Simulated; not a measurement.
## The ZnS/ZnSe superlattice along [001]: levels across the interface

Wanted: how the levels line up in the ZnS/ZnSe superlattice along [001].

Calculated with an electronic-structure code; DFT, LDA, plane-wave PAW, scalar-relativistic; PAW set soft_1.

### 1. The structure

The cell holds 16 atoms: 8 Zn, 4 S and 4 Se. Its edges and angles: a = 3.821 Å, b = 3.821 Å, c = 22.723 Å, α = 90.0°, β = 90.0°, γ = 90.0°. It derives from ZnS and ZnSe. How the cell was made: superlattice; lower half ZnS; upper half ZnSe; 8 atomic planes a side; in-plane lattice 5.404 Å as the cubic edge; in-plane lattice (Å): 5.404. The structure's axis is c.

### 2. Relaxing the atoms

Atoms near a foreign or missing neighbour move off the ideal sites, so they are relaxed first.

Input file input.yaml:

```yaml
crystal:
  lattice:
    - [3.8212050455, 0.0, 0.0]
    - [0.0, 3.8212050455, 0.0]
    - [0.0, 0.0, 22.72312]
  atoms:
    - { symbol: Zn, position: [0.0, 0.0, 0.0] }
    - { symbol: S, position: [0.5, 0.0, 0.0594548636] }
    - { symbol: Zn, position: [0.5, 0.5, 0.1189097272] }
    - { symbol: S, position: [0.0, 0.5, 0.1783645908] }
    - { symbol: Zn, position: [0.0, 0.0, 0.2378194544] }
    - { symbol: S, position: [0.5, 0.0, 0.297274318] }
    - { symbol: Zn, position: [0.5, 0.5, 0.3567291816] }
    - { symbol: S, position: [0.0, 0.5, 0.4161840451] }
    - { symbol: Zn, position: [0.0, 0.0, 0.4756389087] }
    - { symbol: Se, position: [0.5, 0.0, 0.5411840451] }
    - { symbol: Zn, position: [0.5, 0.5, 0.6067291816] }
    - { symbol: Se, position: [0.0, 0.5, 0.672274318] }
    - { symbol: Zn, position: [0.0, 0.0, 0.7378194544] }
    - { symbol: Se, position: [0.5, 0.0, 0.8033645908] }
    - { symbol: Zn, position: [0.5, 0.5, 0.8689097272] }
    - { symbol: Se, position: [0.0, 0.5, 0.9344548636] }
kpoints:
  mp_grid: { grid: [6, 6, 1] }
scf:
  occupations: { method: fermi_dirac, width: 0.02 }
  n_extra_bands: 16
hamiltonian:
  xc: lda
  pseudopotentials: { kind: paw, paw: { folder: soft_1 }, xc_functional: pbe }
output:
  forces: true
relax:
  f_tol: 0.03
  max_steps: 40
  cell: { fix: [a, b, angles] }
```

Started as:

```
dft run input.yaml --threads 4 --pin off --max-ram 11264MiB --backend cpu --events-out ev --progress --plain --runs-dir out
```

Numbers of over 12 decimals in the logs are rounded to 6 here.

Output:

```text
scf.n_extra_bands = 16 over 92 filled bands (N_el = 184.0): the run solves 108 bands
Engine: dft, aarch64-unknown-linux-gnu
Pseudopotentials: kind: paw
Pseudopotential: Zn, paw, valence charge 12, recommended cutoff 420 eV (normal), soft_1/Zn.paw
Pseudopotential: S, paw, valence charge 6, recommended cutoff 420 eV (normal), soft_1/S.paw
Pseudopotential: Se, paw, valence charge 16, recommended cutoff 420 eV (normal), soft_1/Se.paw
Functional definition: SPW92
  exchange = slater_x
  correlation = pw_c
Crystal: 16 atoms, lattice volume = 331.794 Å³
Basis set: ecut = 420 eV, 6475 PW (Γ)
Bands: 108, of which v1, the nominal top of the filled ones, is band 92 counted from 1 (91 counted from 0)
Symmetry: 8 space group operations
Space group: P-4m2 (ITA 115), of the structure as read, at distance tolerance 6.9e-5 Å
k-points: 10 of 36
Non-local potential: Zn, projectors of the file, l = 0: 2, l = 1: 2, l = 2: 3, l = 3: 1
Non-local potential: S, projectors of the file, l = 0: 2, l = 1: 2, l = 2: 1
Non-local potential: Se, projectors of the file, l = 0: 2, l = 1: 2, l = 2: 3, l = 3: 1
PAW form: soft (Blöchl's): semilocal exchange-correlation on the pseudo side does not see the compensation charge
PAW frozen core: Zn, regenerated for the run's functional, and the local potential with it (the file was generated under x = pbe(κ = 0.804, μ = 0.219515), c = pbe(β = 0.066725))
PAW frozen core: S, regenerated for the run's functional, and the local potential with it (the file was generated under x = pbe(κ = 0.804, μ = 0.219515), c = pbe(β = 0.066725))
PAW frozen core: Se, regenerated for the run's functional, and the local potential with it (the file was generated under x = pbe(κ = 0.804, μ = 0.219515), c = pbe(β = 0.066725))
PAW one-centre angular grid: Zn, 590 points (default); XC on 64 Gauss nodes
PAW one-centre angular grid: S, 110 points (default); XC on 64 Gauss nodes
PAW one-centre angular grid: Se, 590 points (default); XC on 64 Gauss nodes
Initial density: superposition of atomic densities (chi_scale 0.1, normalization cell, long waves of neutral atoms (reshape's long-wave potential 2.59 eV rms, cloud 2.42 Å wide))
Initial wavefunctions: pseudopotential atomic-orbital guess
Functional: x = slater, c = lda
SCF iter   1: F=—  HF=-50994.938287 eV  |F-HF|=—  |Δ(HF+E_count)|=         —  Δρ=5.25e-2  dr2=5.88e0  ethr=3.10e-3  ⟨swp⟩=6.7  Hψ=4553  notcnv=0  defer=12
preconditioner: auto → Resta (q_TF=auto, 2.473 Å⁻¹)  ε∞=5.8  [insulator: Δε(μ)=1.157 eV  Ē_g=11.165 eV  σ=0.020 eV  W_gap=1.00  n_scr=96 (ndim 8)  ℏωp=24.5 eV  f_vac=0.010  D(μ)=0.00/eV (n_scr^D=0)  ε∞_Penn≈5.8]
SCF iter   2: F=—  HF=-50993.278993 eV  |F-HF|=—  |Δ(HF+E_count)|=    1.66e0  Δρ=1.72e-2  dr2=7.39e-1  ethr=3.10e-3  ⟨swp⟩=2.0  Hψ=1959  notcnv=0  defer=91
SCF iter   3: F=—  HF=-50992.964450 eV  |F-HF|=—  |Δ(HF+E_count)|=   3.15e-1  Δρ=1.13e-2  dr2=3.20e-1  ethr=4.02e-4  ⟨swp⟩=2.0  Hψ=1959  notcnv=0  defer=91
SCF iter   4: F=—  HF=-50992.893295 eV  |F-HF|=—  |Δ(HF+E_count)|=   7.12e-2  Δρ=4.35e-3  dr2=3.61e-2  ethr=1.74e-4  ⟨swp⟩=3.0  Hψ=1812  notcnv=0  defer=91
SCF iter   5: F=—  HF=-50992.896408 eV  |F-HF|=—  |Δ(HF+E_count)|=   3.11e-3  Δρ=7.58e-4  dr2=3.03e-3  ethr=1.96e-5  ⟨swp⟩=2.2  Hψ=2242  notcnv=0  defer=90
SCF iter   6: F=—  HF=-50992.894245 eV  |F-HF|=—  |Δ(HF+E_count)|=   2.16e-3  Δρ=5.22e-4  dr2=5.70e-4  ethr=1.65e-6  ⟨swp⟩=2.0  Hψ=1951  notcnv=0  defer=90
SCF iter   7: F=—  HF=-50992.894470 eV  |F-HF|=—  |Δ(HF+E_count)|=   2.25e-4  Δρ=3.21e-4  dr2=2.28e-4  ethr=3.10e-7  ⟨swp⟩=2.0  Hψ=1630  notcnv=0  defer=90
SCF iter   8: F=—  HF=-50992.894444 eV  |F-HF|=—  |Δ(HF+E_count)|=   2.59e-5  Δρ=1.22e-4  dr2=3.58e-5  ethr=1.24e-7  ⟨swp⟩=2.0  Hψ=1613  notcnv=0  defer=90
SCF iter   9: F=—  HF=-50992.894202 eV  |F-HF|=—  |Δ(HF+E_count)|=   2.42e-4  Δρ=3.38e-5  dr2=2.09e-6  ethr=1.94e-8  ⟨swp⟩=2.0  Hψ=1850  notcnv=0  defer=90
SCF iter  10: F=—  HF=-50992.894204 eV  |F-HF|=—  |Δ(HF+E_count)|=   1.58e-6  Δρ=7.92e-6  dr2=1.26e-7  ethr=1.13e-9  ⟨swp⟩=2.0  Hψ=1630  notcnv=0  defer=90
SCF iter  11: F=-50992.894204 eV  HF=-50992.894204 eV  |F-HF|=2.99e-8  |Δ(HF+E_count)|=   4.26e-8  Δρ=3.24e-6  dr2=2.06e-8  ethr=5.43e-11  ⟨swp⟩=5.0  Hψ=4289  notcnv=0
SCF 1 converged in 11 iterations: F = -50992.894204 eV  dr2 = 2.06e-8
  greatest PAW one-centre occupation: 1.000 electrons in one spin orbital (limit 2), on the Se atom at site 13 (counted from 0), in its partial waves of l = 2
relax step   1: F+E_penalty+E_count = -50992.89420399 eV  Δ(F+E_penalty+E_count) = +0.000e0 eV  max|allowed force component| = 5.000e-2 eV/Å  Δτ_max = 0.0000 Å  P = -2.563 GPa  Ω = 331.794 Å³  fix = [a, b, alpha, beta, gamma]  reactions: a -1.754, b -1.754 GPa  (11 SCF iters, dr2 threshold 1.00e-7 eV, accepted)
Crystal: 16 atoms, lattice volume = 322.518 Å³
Basis set: ecut = 420 eV, 6321 PW (Γ)
Initial density: handed on by an earlier stage of this run
Initial wavefunctions: those handed on with the density
iter 1 solved again at ethr=1.35e-5 eV; its pass at ethr=3.10e-3 eV (dr2=2.48e-2 eV) is discarded
SCF iter   1: F=—  HF=-50993.058735 eV  |F-HF|=—  |Δ(HF+E_count)|=         —  Δρ=1.67e-3  dr2=2.47e-2  ethr=1.35e-5  ⟨swp⟩=5.2  Hψ=5925  notcnv=0  defer=2
preconditioner: auto → Resta (q_TF=auto, 2.485 Å⁻¹)  ε∞=6.4  [insulator: Δε(μ)=1.395 eV  Ē_g=10.634 eV  σ=0.020 eV  W_gap=1.00  n_scr=96 (ndim 8)  ℏωp=24.8 eV  f_vac=0.041  D(μ)=0.00/eV (n_scr^D=0)  ε∞_Penn≈6.4]
SCF iter   2: F=—  HF=-50993.055155 eV  |F-HF|=—  |Δ(HF+E_count)|=   3.58e-3  Δρ=9.33e-4  dr2=6.13e-3  ethr=1.34e-5  ⟨swp⟩=2.9  Hψ=1294  notcnv=0  defer=11
SCF iter   3: F=—  HF=-50993.054234 eV  |F-HF|=—  |Δ(HF+E_count)|=   9.21e-4  Δρ=5.24e-4  dr2=5.06e-4  ethr=3.33e-6  ⟨swp⟩=3.0  Hψ=1743  notcnv=0  defer=11
SCF iter   4: F=—  HF=-50993.053838 eV  |F-HF|=—  |Δ(HF+E_count)|=   3.97e-4  Δρ=2.23e-4  dr2=1.71e-4  ethr=2.75e-7  ⟨swp⟩=2.0  Hψ=1728  notcnv=0  defer=17
SCF iter   5: F=—  HF=-50993.053797 eV  |F-HF|=—  |Δ(HF+E_count)|=   4.12e-5  Δρ=6.23e-5  dr2=2.03e-5  ethr=9.28e-8  ⟨swp⟩=2.1  Hψ=1644  notcnv=0  defer=17
SCF iter   6: F=-50993.053796 eV  HF=-50993.053796 eV  |F-HF|=2.95e-8  |Δ(HF+E_count)|=   1.06e-6  Δρ=1.47e-5  dr2=9.94e-7  ethr=8.70e-10  ⟨swp⟩=3.9  Hψ=4952  notcnv=0
SCF 2 converged in 6 iterations: F = -50993.053796 eV  dr2 = 9.94e-7
[...]
SCF iter   5: F=—  HF=-50993.070228 eV  |F-HF|=—  |Δ(HF+E_count)|=   1.70e-5  Δρ=4.70e-5  dr2=8.51e-6  ethr=3.30e-8  ⟨swp⟩=2.0  Hψ=1722  notcnv=0
SCF iter   6: F=—  HF=-50993.070227 eV  |F-HF|=—  |Δ(HF+E_count)|=   1.47e-6  Δρ=2.11e-5  dr2=1.97e-6  ethr=8.70e-10  ⟨swp⟩=5.0  Hψ=4500  notcnv=0
SCF iter   7: F=-50993.070226 eV  HF=-50993.070226 eV  |F-HF|=2.62e-7  |Δ(HF+E_count)|=   3.52e-7  Δρ=8.18e-6  dr2=1.92e-7  ethr=8.70e-10  ⟨swp⟩=5.0  Hψ=4384  notcnv=0
SCF 3 converged in 7 iterations: F = -50993.070226 eV  dr2 = 1.92e-7
  greatest PAW one-centre occupation: 1.000 electrons in one spin orbital (limit 2), on the Se atom at site 15 (counted from 0), in its partial waves of l = 2
relax step   3: F+E_penalty+E_count = -50993.07022601 eV  Δ(F+E_penalty+E_count) = -1.643e-2 eV  max|allowed force component| = 1.107e-2 eV/Å  Δτ_max = 0.0308 Å  P = +0.424 GPa  Ω = 318.775 Å³  energy of the carried Pulay correction = +3.961e-3 eV  fix = [a, b, alpha, beta, gamma]  reactions: a +0.606, b +0.606 GPa  (7 SCF iters, dr2 threshold 1.60e-6 eV, accepted)
[...]
relax step   4: F+E_penalty+E_count = -50993.07024414 eV  Δ(F+E_penalty+E_count) = -1.813e-5 eV  max|allowed force component| = 9.671e-4 eV/Å  Δτ_max = 0.0026 Å  P = +0.379 GPa  Ω = 318.956 Å³  energy of the carried Pulay correction = +3.905e-3 eV  fix = [a, b, alpha, beta, gamma]  reactions: a +0.568, b +0.568 GPa  (6 SCF iters, dr2 threshold 9.09e-9 eV, accepted)
Initial wavefunctions: pseudopotential atomic-orbital guess (no wavefunctions were taken with the density)
iter 1 solved again at ethr=9.87e-8 eV; its pass at ethr=3.10e-3 eV (dr2=1.82e-4 eV) is discarded
SCF iter   1: F=—  HF=-50993.066652 eV  |F-HF|=—  |Δ(HF+E_count)|=         —  Δρ=9.13e-5  dr2=6.33e-6  ethr=9.87e-8  ⟨swp⟩=7.2  Hψ=8658  notcnv=0  defer=3
preconditioner: auto → Resta (q_TF=auto, 2.489 Å⁻¹)  ε∞=6.5  [insulator: Δε(μ)=1.509 eV  Ē_g=10.684 eV  σ=0.020 eV  W_gap=1.00  n_scr=96 (ndim 8)  ℏωp=25.0 eV  f_vac=0.043  D(μ)=0.00/eV (n_scr^D=0)  ε∞_Penn≈6.5]
SCF iter   2: F=—  HF=-50993.066422 eV  |F-HF|=—  |Δ(HF+E_count)|=   2.30e-4  Δρ=1.03e-4  dr2=1.43e-5  ethr=3.44e-9  ⟨swp⟩=2.2  Hψ=1965  notcnv=0  defer=3
SCF iter   3: F=—  HF=-50993.066421 eV  |F-HF|=—  |Δ(HF+E_count)|=   1.03e-6  Δρ=1.49e-5  dr2=1.41e-7  ethr=3.44e-9  ⟨swp⟩=2.0  Hψ=1704  notcnv=0  defer=3
SCF iter   4: F=—  HF=-50993.066419 eV  |F-HF|=—  |Δ(HF+E_count)|=   1.23e-6  Δρ=5.16e-6  dr2=2.10e-8  ethr=7.69e-11  ⟨swp⟩=3.3  Hψ=2441  notcnv=0  defer=3
SCF iter   5: F=—  HF=-50993.066420 eV  |F-HF|=—  |Δ(HF+E_count)|=   8.50e-8  Δρ=2.58e-6  dr2=8.79e-9  ethr=1.14e-11  ⟨swp⟩=2.1  Hψ=1979  notcnv=0  defer=3
SCF iter   6: F=—  HF=-50993.066420 eV  |F-HF|=—  |Δ(HF+E_count)|=   3.62e-9  Δρ=7.70e-7  dr2=7.09e-10  ethr=4.77e-12  ⟨swp⟩=2.0  Hψ=1974  notcnv=0  defer=3
SCF iter   7: F=—  HF=-50993.066420 eV  |F-HF|=—  |Δ(HF+E_count)|=    0.00e0  Δρ=4.65e-7  dr2=3.19e-10  ethr=1.00e-12  ⟨swp⟩=6.0  Hψ=4533  notcnv=0
SCF iter   8: F=-50993.066420 eV  HF=-50993.066420 eV  |F-HF|=2.91e-11  |Δ(HF+E_count)|=  1.60e-10  Δρ=1.42e-7  dr2=3.50e-11  ethr=1.00e-12  ⟨swp⟩=5.0  Hψ=4161  notcnv=0
SCF 5 converged in 8 iterations: F = -50993.066420 eV  dr2 = 3.50e-11
  greatest PAW one-centre occupation: 1.000 electrons in one spin orbital (limit 2), on the Se atom at site 11 (counted from 0), in its partial waves of l = 2
relax step   5: F+E_penalty+E_count = -50993.06641955 eV  Δ(F+E_penalty+E_count) = +3.825e-3 eV  max|allowed force component| = 1.016e-3 eV/Å  Δτ_max = 0.0000 Å  P = +0.378 GPa  Ω = 318.956 Å³  fix = [a, b, alpha, beta, gamma]  reactions: a +0.568, b +0.568 GPa  stress off target by 2.83e-3 GPa on what of the cell is left free  SCF on the basis re-selected at this cell (its energy is not comparable with the rows above)  (8 SCF iters)
basis re-selected at this cell: Δ(F+E_penalty+E_count) = +3.825e-3 eV, ΔP = -0.001 GPa vs the last step (what re-selecting the basis moved, of the pressure what is left beyond the Pulay correction that the steps carried, after the strain that the cell walked since its last selection, with what the two solves' SCF thresholds leave and, on support functions, any second-order correction that the steps lacked; it is no measure of the basis error at this ecutwfc). The dense FFT grid was sized anew with the basis: this SCF ran on 27×27×150 points, the steps before it on 27×27×160, so part of this shift can come from that change (see relax.cell in the input reference). [rest of the remark cut]
SCF converged after 8 iterations
Free energy (F): -50993.066420 eV
Harris-Foulkes:  -50993.066420 eV  (|F-HF|=2.91e-11)
Internal energy: -50993.066420 eV  (E = F + TS)
E sigma→0 (E₀):  -50993.066420 eV
Fermi energy:    7.668505 eV
--- Per-component energies (eV) ---
  E_band       = -1492.293473
  E_kinetic    = 2067.171546
  E_local      = -33317.436425  (includes V_loc(G=0)·N_el)
  E_nonlocal   = 5316.501935
  E_hartree    = 14876.726833
  E_xc         = -1320.445457
  E_vxc        = -1115.635084  (∫ρ·V_xc dr)
  E_paw        = -25091.915220  (= ΣΔE_a)
  E_vpaw       = -4196.345648  (= ΣTr[D̂ρ^β])
  E_aug_tail   = -0.003701  (compensation charges beyond the density's cutoff)
  E_ewald      = -13545.605308
  E_core_change = 21.939378  (= ΣΔE_core)
  E_smearing   = -0.000000  (= −TS)
  E_closure    = -0.000000  (closes the sum)
  Σ components = -50993.066420   (vs F -50993.066420, Δ=0.00e0)
--- Forces (eV/Å), atoms counted from 1 ---
  atom   1  Zn     0.00000000    -0.00000000     0.00019338
  atom   2  S     -0.00000000     0.00000000    -0.00078387
  atom   3  Zn     0.00000000    -0.00000000     0.00031089
  atom   4  S     -0.00000000     0.00000000    -0.00031225
  atom   5  Zn     0.00000000    -0.00000000     0.00000000
  atom   6  S     -0.00000000     0.00000000     0.00031225
  atom   7  Zn     0.00000000    -0.00000000    -0.00031089
  atom   8  S     -0.00000000     0.00000000     0.00078387
  atom   9  Zn     0.00000000    -0.00000000    -0.00019338
  atom  10  Se    -0.00000000     0.00000000     0.00101571
  atom  11  Zn     0.00000000    -0.00000000    -0.00016820
  atom  12  Se    -0.00000000     0.00000000     0.00027403
  atom  13  Zn     0.00000000    -0.00000000     0.00000000
  atom  14  Se    -0.00000000     0.00000000    -0.00027403
  atom  15  Zn     0.00000000    -0.00000000     0.00016820
  atom  16  Se    -0.00000000     0.00000000    -0.00101571
  max |Σ_I F_I| component: 3.18e-16 eV/Å
--- Stress (GPa, compression-positive) ---
        0.568236       0.000000      -0.000000
        0.000000       0.568236      -0.000000
       -0.000000      -0.000000      -0.002834
  P = ⅓ Tr σ = 0.3779 GPa (3.779 kbar)
--- Relaxed structure (4 steps of the walk, 4 accepted, 1 SCFs on fresh bases) ---
  F+E_penalty+E_count = -50993.06641955 eV   max|allowed force component| = 1.016e-3 eV/Å   (the final SCF, on the basis selected at the relaxed cell)
  cell:  # Å, volume = 318.9558 Å³
    - [3.8212050455, 0.0, 0]
    - [0.0, 3.8212050455, 0.0]
    - [0, 0.0, 21.843880]
  atoms:
    - { symbol: Zn, position: [0, 0.0, 0.00141504] }
    - { symbol: S, position: [0.500000, 0.0, 0.060494] }
    - { symbol: Zn, position: [0.500000, 0.500000, 0.119676] }
    - { symbol: S, position: [0, 0.500000, 0.178741] }
    - { symbol: Zn, position: [0, 0.0, 0.237819] }
    - { symbol: S, position: [0.500000, 0.0, 0.296898] }
    - { symbol: Zn, position: [0.500000, 0.500000, 0.355963] }
    - { symbol: S, position: [0, 0.500000, 0.415145] }
    - { symbol: Zn, position: [0, 0.0, 0.474224] }
    - { symbol: Se, position: [0.500000, 0.0, 0.540200] }
    - { symbol: Zn, position: [0.500000, 0.500000, 0.605991] }
    - { symbol: Se, position: [0, 0.500000, 0.671910] }
    - { symbol: Zn, position: [0, 0.0, 0.737819] }
    - { symbol: Se, position: [0.500000, 0.0, 0.803729] }
    - { symbol: Zn, position: [0.500000, 0.500000, 0.869647] }
    - { symbol: Se, position: [0, 0.500000, 0.935439] }
```

It took 55 s on 4 threads of Arm Neoverse V1, shared host; peak memory 1.1 GiB; 3.6 min of CPU time.

The steps of the relaxation:

```
step  energy less that of the first step (eV)  largest force component (eV/Å)  pressure (GPa)  volume (Å³)
   1                                   0.0000                          0.0500           -2.56       331.79
   2                                  -0.1596                          0.0752           -0.49       322.52
   3                                  -0.1760                          0.0111            0.42       318.77
   4                                  -0.1760                          0.0010            0.38       318.96
  5*                                  -0.1722                          0.0010            0.38       318.96
```

Relaxation steps marked * repeat the geometry before them on a plane-wave basis chosen anew for their cell, so energy and pressure can jump there.

Forces are held to the 8 operations that the run works with; a distortion that breaks them can't arise in this run.

```
     cell as run  before   after  change
           a (Å)   3.821   3.821  +0.0 %
           b (Å)   3.821   3.821  +0.0 %
           c (Å)  22.723  21.844  -3.9 %
volume (Å³/atom)   20.74   19.93  -3.9 %
```

The atoms that moved most (Å, as changes of fractional coordinates times the final cell):

```
atom     dx     dy      dz  length
 Zn1  0.000  0.000   0.031   0.031
 Zn9  0.000  0.000  -0.031   0.031
  S2  0.000  0.000   0.023   0.023
  S8  0.000  0.000  -0.023   0.023
Se16  0.000  0.000   0.022   0.022
Se10  0.000  0.000  -0.022   0.022
 Zn7  0.000  0.000  -0.017   0.017
 Zn3  0.000  0.000   0.017   0.017
```

The relaxed structure:

```cif
data_structure
_symmetry_space_group_name_H-M 'P 1'
_symmetry_Int_Tables_number 1
_cell_length_a 3.8212
_cell_length_b 3.8212
_cell_length_c 21.8439
_cell_angle_alpha 90.000
_cell_angle_beta 90.000
_cell_angle_gamma 90.000
_cell_volume 318.96
loop_
_atom_site_label
_atom_site_type_symbol
_atom_site_fract_x
_atom_site_fract_y
_atom_site_fract_z
_atom_site_occupancy
Zn1 Zn 0.00000 0.00000 0.00142 1
S2 S 0.50000 0.00000 0.06049 1
Zn3 Zn 0.50000 0.50000 0.11968 1
S4 S 0.00000 0.50000 0.17874 1
Zn5 Zn 0.00000 0.00000 0.23782 1
S6 S 0.50000 0.00000 0.29690 1
Zn7 Zn 0.50000 0.50000 0.35596 1
S8 S 0.00000 0.50000 0.41514 1
Zn9 Zn 0.00000 0.00000 0.47422 1
Se10 Se 0.50000 0.00000 0.54020 1
Zn11 Zn 0.50000 0.50000 0.60599 1
Se12 Se 0.00000 0.50000 0.67191 1
Zn13 Zn 0.00000 0.00000 0.73782 1
Se14 Se 0.50000 0.00000 0.80373 1
Zn15 Zn 0.50000 0.50000 0.86965 1
Se16 Se 0.00000 0.50000 0.93544 1
```

Numbers from this step:

```yaml
free_energy: -50993.0664 eV
fermi_energy: 7.669 eV
gap_by_band_count: 1.509 eV
symmetry_operations: 8
pressure: 0.3779 GPa
```

The relaxation ends with a largest force component of 0.0010 eV/Å.

(Part 1 of 4 ends here.)

[Logs are printed without paths, hosts, clocks, repeated set-up lines and the standing remarks that a program may print on its own settings, such as how far it seeks lower states.]

[Hosts, paths, dates, database ids (printed as entryN), source tags and the programs' standing remarks are cut or masked in the printed files.]

[Maps of the electrostatic potential energy from the program leave out the sawtooth potential of an applied field or a dipole correction, so their vacuum need not be flat; work functions include it.]
